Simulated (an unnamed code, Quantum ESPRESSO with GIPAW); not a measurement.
# Al2O3: reducing one 17O shielding tensor by hand

A GIPAW calculation (PBEsol, plane-wave PAW, Quantum ESPRESSO with GIPAW in a patched development version; no macroscopic shape term) gives this shielding tensor, in ppm and Cartesian axes, for one O site of Al2O3 (atom 5; bridging Al-O-Al, 180°; site symmetry 2/m):

```
    176.33       -0.16        0.00
      8.31      259.09        0.00
      0.00        0.00      212.52
```

The cell is the Pnnm form of a database entry, atoms relaxed, static and at 0 K.

**Task.** Find the isotropic shielding, the principal values, span and skew, and the reduced anisotropy and asymmetry.

1. The isotropic value is a third of the trace: (176.33 + 259.09 + 212.52) / 3 = 216.0 ppm.

2. Line positions depend to first order on the symmetric part alone, (σ + σᵀ)/2. The antisymmetric part, at most 4.2 ppm here, drops out. Less the isotropic value, the symmetric part is

```
    -39.65        4.08        0.00
      4.08       43.11        0.00
      0.00        0.00       -3.46
```

3. For this traceless matrix D, let p = tr(D²)/6 = 579.3 and q = det(D)/2 = 2986. With φ = arccos(q / p^(3/2)) / 3 = 25.88°, the eigenvalues are 2√p cos(φ + 120°·m): 43.3, -3.5 and -39.9. So σ11 = 176.1, σ22 = 212.5 and σ33 = 259.3 ppm.

4. Span Ω = σ33 − σ11 = 83.2 ppm. Skew κ = 3(σ_iso − σ22)/Ω = 0.12.

5. In the Haeberlen order, zz is the value farthest from σ_iso (259.3), yy the nearest (212.5). The reduced anisotropy is σ_zz − σ_iso = 43.3 ppm and η = (σ_yy − σ_xx)/(σ_zz − σ_iso) = 0.84.

6. From the shielding alone, a static powder pattern of a rigid site is 83.2 ppm wide, with its peak 46.8 ppm from the most shielded edge; the quadrupolar coupling of this nucleus reshapes it and can swamp it.

Wall times in the study that this comes from, which may hold more runs than are used here (PBEsol, Al2O3, 10 atoms, k-mesh 5×3×7, cutoff 55 Ry), all on 4 MPI ranks of Arm Neoverse V2, shared host:

| program | run | wall time |
| --- | --- | --- |
| Quantum ESPRESSO's pw.x | SCF | 94 s |
| Quantum ESPRESSO's gipaw.x | NMR shieldings | 12 min |

Each time is that of one step. Some steps read the files of earlier runs, which need not all be listed here.

[Banner, clock, file and message-heading lines were taken out of the pw.x and gipaw.x logs.]

[Logs are printed without paths, hosts, clocks, repeated set-up lines and the standing remarks that a program may print on its own settings, such as how far it seeks lower states.]

[Hosts, paths, dates, database ids (printed as entryN), source tags and the programs' standing remarks are cut or masked in the printed files.]

[This study's Quantum ESPRESSO runs used a patched development version (8.0dev).]
